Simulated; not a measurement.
# Quasiparticle gap of GaS (layers cut from the bulk crystal), part 3 of 3

How far does one-shot GW move the PBEsol gap of GaS (layers cut from the bulk crystal)?

PBEsol, then G0W0 on it, plane waves, PAW. Known limits of the many-body steps: not at the basis limit; coarse mesh for a sheet; no spin-orbit coupling.

So far. Step 3 (Bands along the symmetry lines): The gap is indirect, with the least direct gap 0.22 eV higher. Step 4 (One-shot GW): The gap on the mesh goes from 1.74 eV to 2.53 eV, a correction of +0.79 eV. Between the two edge states, bare exchange in place of the xc potential would open the gap by 5.68 eV, and correlation takes back 4.88 eV.

## Step 5: What spin-orbit coupling does to the gap

Spin-orbit coupling can split or shift the edges; a non-collinear run measures by how much.

This step: DFT, PBEsol with spin-orbit coupling, plane waves, PAW; PAW set soft_1.

File input.yaml:

```yaml
crystal:
  lattice:
    - [3.546682713, 0.0, 0.0]
    - [-1.7733413565, 3.0715173286, 0.0]
    - [0.0, 0.0, 62.4]
  atoms:
    - { symbol: S, position: [0.7619484633, 0.2380515367, 0.3430951414] }
    - { symbol: Ga, position: [0.0952817967, 0.9047182033, 0.3605899108] }
    - { symbol: Ga, position: [0.0952817967, 0.9047182033, 0.3993450493] }
    - { symbol: S, position: [0.42861513, 0.57138487, 0.4167688374] }
    - { symbol: S, position: [0.0952817967, 0.9047182033, 0.4632250807] }
    - { symbol: Ga, position: [0.42861513, 0.57138487, 0.4806389071] }
    - { symbol: Ga, position: [0.42861513, 0.57138487, 0.5193610929] }
    - { symbol: S, position: [0.7619484633, 0.2380515367, 0.5367749193] }
    - { symbol: S, position: [0.42861513, 0.57138487, 0.5832311626] }
    - { symbol: Ga, position: [0.7619484633, 0.2380515367, 0.6006549507] }
    - { symbol: Ga, position: [0.7619484633, 0.2380515367, 0.6394100892] }
    - { symbol: S, position: [0.0952817967, 0.9047182033, 0.6569048586] }
  periodic: [true, true, false]
kpoints:
  mp_grid: { grid: [6, 6, 1] }
  band_path:
    path:
      - [0.0, 0.0, 0.0]
      - [0.5, 0.0, 0.0]
      - [0.3333333333, 0.3333333333, 0.0]
      - [0.0333333333, 0.0333333333, 0.0]
    npoints: 1
hamiltonian:
  xc: pbesol
  pseudopotentials: { kind: paw_fr, paw: { folder: soft_1 }, xc_functional: pbe }
scf:
  occupations: { method: fixed }
  n_extra_bands: 16
magnetization:
  noncollinear: true
  spin_orbit: true
output:
  eigenvalues: true
  forces: true
  stress: true
```

Command:

```console
> dft run input.yaml --threads 4 --pin off --max-ram 17510MiB --backend cpu --events-out ev --progress --plain --runs-dir out
```

Numbers of over 12 decimals in the logs are rounded to 6 here.

What it wrote:

```text
[...]
non-collinear run that drives no moment, with spin-orbit: no starting moment large enough to seed its density (crystal.atoms[].spin), no starting occupations that ask for one, no magnetisation constraint and no magnetic field, so the semilocal B_xc is pinned to zero
Crystal: 12 atoms, lattice volume = 679.767 Å³
Basis set: ecut = 420 eV, 13163 PW (Γ), exchange–correlation on 48×48×864 points (8 copies of the dense FFT grid, shifted against one another)
Bands: 130, of which v1, the nominal top of the filled ones, is band 114 counted from 1 (113 counted from 0)
Symmetry: 12 space group operations + 12 with time reversal
[...]
k-points: 7 of 36
Projection manifold: j_resolved (fully-relativistic pseudo-atomic orbitals)
[...]
SCF iter   1: F=—  HF=-27777.980783 eV  |F-HF|=—  |Δ(HF+E_count)|=         —  Δρ=2.58e-2  dr2=4.61e0  dr2_m=0.00e0 (ungated)  ethr=3.10e-3  |M|=0.00e0 ∫|m|=0.00e0 μB  |m|>n=0.0e0 m-floor=0.0e0 τ_xc=0.0e0  β_m=0.30  ⟨swp⟩=7.3  Hψ=2513  notcnv=0  defer=80
[...]
spin=Noncollinear: Resta preconditioning applied to the charge; magnetization (m_x, m_y, m_z) channels mix plain (no charge-response kernel on spin).
SCF iter   2: F=—  HF=-27777.068104 eV  |F-HF|=—  |Δ(HF+E_count)|=   9.13e-1  Δρ=1.75e-2  dr2=1.59e0  dr2_m=0.00e0 (ungated)  ethr=3.10e-3  |M|=0.00e0 ∫|m|=0.00e0 μB  |m|>n=0.0e0 m-floor=0.0e0 τ_xc=0.0e0  β_m=0.49  ⟨swp⟩=2.7  Hψ=698  notcnv=0  defer=66
[...]
site 10: m = (+0.0000, +0.0000, +0.0000) μB, |m| = 0.0000 μB  (R = 0.96 Å)
  site 11: m = (+0.0000, +0.0000, +0.0000) μB, |m| = 0.0000 μB  (R = 0.96 Å)
Free energy (F): -27776.805541 eV
[...]
Internal energy: -27776.805541 eV  (E = F + TS)
E sigma→0 (E₀):  -27776.805541 eV
Fermi energy:    -5.665460 eV
[...]
--- Forces (eV/Å), atoms counted from 1 ---
  atom   1  S      0.00000000    -0.00000000    -0.05971762
  atom   2  Ga     0.00000000    -0.00000000    -0.04366571
  atom   3  Ga     0.00000000     0.00000000    -0.03013973
  atom   4  S      0.00000000     0.00000000    -0.00756260
  atom   5  S     -0.00000000    -0.00000000     0.00123315
  atom   6  Ga    -0.00000000    -0.00000000     0.01355111
  atom   7  Ga     0.00000000     0.00000000    -0.01355111
  atom   8  S     -0.00000000     0.00000000    -0.00123315
  atom   9  S     -0.00000000    -0.00000000     0.00756260
  atom  10  Ga     0.00000000    -0.00000000     0.03013973
  atom  11  Ga     0.00000000     0.00000000     0.04366571
  atom  12  S      0.00000000     0.00000000     0.05971762
  max |Σ_I F_I| component: 3.82e-17 eV/Å
--- 2D stress c σ (N/m, compression-positive) ---
        4.073055      -0.000000       0.000000
       -0.000000       4.073055       0.000000
        0.000000       0.000000       0.000000
  P = ½ c Tr σ = 4.0731 N/m
--- Band table (eV; the first three rows and the last of 7) ---
  k-point 0: bands = [... 110 lower, -6.2978, -6.2978, -5.6655, -5.6655, -3.7135, -3.7135, -3.4289, -3.4289, ... 12 higher]
  k-point 1: bands = [... 110 lower, -6.1671, -6.1671, -5.7869, -5.7869, -2.7859, -2.7859, -2.7009, -2.7009, ... 12 higher]
  k-point 2: bands = [... 110 lower, -6.6608, -6.6608, -6.5947, -6.5947, -3.7153, -3.7153, -3.4715, -3.4715, ... 12 higher]
  k-point 6: bands = [... 110 lower, -7.5723, -7.5723, -7.4939, -7.4939, -3.2456, -3.2456, -3.2438, -3.2438, ... 12 higher]
[key lines of the parts left out:]
SCF converged after 11 iterations
Magnetization: |M| = 0.0000 μB,  M = (+0.0000, +0.0000, +0.0000) μB
```

It took 1.8 min on 4 threads of Arm Neoverse V2, shared host; peak memory 4.8 GiB.

This step gave:

* gap: 1.731 eV
* valence top at: k = (0.033, 0.033, 0.000)
* conduction bottom at: M
* least direct gap: 1.952 eV
* cell height: 62.40 Å
* thickness between outer atoms: 19.58 Å
* ionisation potential (top face): 5.658 eV
* electron affinity (top face): 3.927 eV

The gap is that of PBEsol.

With spin-orbit coupling the PBEsol gap goes from 1.733 eV to 1.731 eV, a change of −0.001 eV, read at the same corners and edge points and on the mesh. Added to the G0W0 gap, 2.526 eV (2.534 eV on the mesh, less 0.008 eV for edges off it), it gives 2.525 eV.

## Step 6: Summary of results

```
PBEsol gap                           : 1.73 eV, indirect
G0W0 gap on the mesh                 : 2.53 eV, from k = Γ to k = (0.000, -0.500, 0.000)
G0W0 gap over the zone (rigid shift) : 2.53 eV
with the spin-orbit change           : 2.53 eV
GW settings                          : 6×6×1 mesh, 545 empty bands, screening to 50 eV, PAW set soft_1 files
known limits                         : not at the basis limit; coarse mesh for a sheet
```

G0W0 changes the gap by +0.79 eV, from 1.74 eV to 2.53 eV on the mesh: the valence edge shifts by −0.27 eV and the conduction edge by +0.53 eV on the run's own scale; in a sheet such absolute shifts are far from their band limit. Z is 0.77 and 0.79 at the edges, as usual for well-defined quasiparticles. The GW step took 14 min, about 43 times the 19 s of the PBEsol step. The run is at finite bands, cutoff and mesh; with a second rung (285 bands and 28 eV gave 2.43 eV, 602 bands and 50 eV 2.53 eV), a line in one over the bands estimates the limit at 2.62 eV on this mesh. The mesh in the plane is coarse for a sheet; gap and any exciton binding can still move on denser ones.

[Paths, hosts, dates, memory and timing lines, banners, echoed tables and standing remarks are left out of the program output.]

[Logs are printed without paths, hosts, clocks, repeated set-up lines and the standing remarks that a program may print on its own settings, such as how far it seeks lower states.]

[Runs of the session that timed out or met a known fault of the program may be left out.]

[Cells called generated may have been cut or substituted from an entry of the Crystallography Open Database or the Materials Project.]

[Hosts, paths, dates, database ids (printed as entryN), source tags and the programs' standing remarks are cut or masked in the printed files.]
